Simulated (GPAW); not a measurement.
# Calculated records

```xyz
18
Lattice="-5.490 3.170 0.000 -5.490 -3.170 0.000 0.000 0.000 7.740" Properties=species:S:1:pos:R:3 pbc="T T T" subject="C K-edge XANES of C on a Si site in ScSi2" method="X-ray absorption from dipole matrix elements to empty bands, plane-wave PAW PBE (and 2 further levels or steps)" program="GPAW 26.7.0" settings_of_one_run="absorber element C, edge K, core hole XCH, cutoff 400 eV, 3×3×2 k-mesh, smearing width 0.1 eV, charge keyword -1 e, hole distance 6.339 Å, k mesh spectrum 4×4×3, empty bands 157, core width tabulated 0.0868 eV" cost="7 runs, 20 min in all on 4 MPI ranks of AMD EPYC 7R43, shared host (the runs of this entry)" notes="The holes are only 6.3 Å apart, so the shape is probably not converged with cell size; no larger cell was run here. The mesh is coarse (0.29 Å⁻¹ between points), so small maxima may be mesh ripples." absorber_and_edge="C K, atom 7 of the ground-state input (counted from 1)" surroundings="3 Si at 1.86 Å (trigonal planar; the defect atom itself)" highest_intensity_below_16_ev="1.7 eV above the zero, height 2.00" photon_energy_of_the_zero_with_the_added_terms="282.9 eV (raw 289.7 eV; uncertain by a few eV)"
Sc   -5.547    3.137    7.707
Sc   -3.660    0.065    7.707
Sc   -5.547    3.137    3.903
Sc   -7.263   -0.033    7.707
Sc   -3.660    0.065    3.903
Sc   -7.263   -0.033    3.903
C    -9.150    1.057    1.935
Si   -1.830    1.057    1.935
Si   -3.660   -2.113    5.805
Si   -5.490    1.057    1.935
Si   -7.320   -2.113    5.805
Si   -5.490    1.057    5.805
Si   -5.271   -1.183    1.935
Si   -9.150   -0.803    1.935
Si   -5.492   -1.055    5.805
Si   -7.539    1.987    1.935
Si   -3.660    2.111    5.805
Si   -1.828   -1.055    5.805
```

[Logs are printed without paths, hosts, clocks, repeated set-up lines and the standing remarks that a program may print on its own settings, such as how far it seeks lower states.]

[Hosts, paths, dates, database ids (printed as entryN), source tags and the programs' standing remarks are cut or masked in the printed files.]

[Lists of maxima count a maximum above −3 eV only where it reaches 4 % of the highest in the window and stands out from its surroundings by 2 % of it (1.5 % where it reaches 55 %); shoulders and weaker maxima are passed over, and of the rest the first, up to two pre-edge ones and the few strongest are named.]
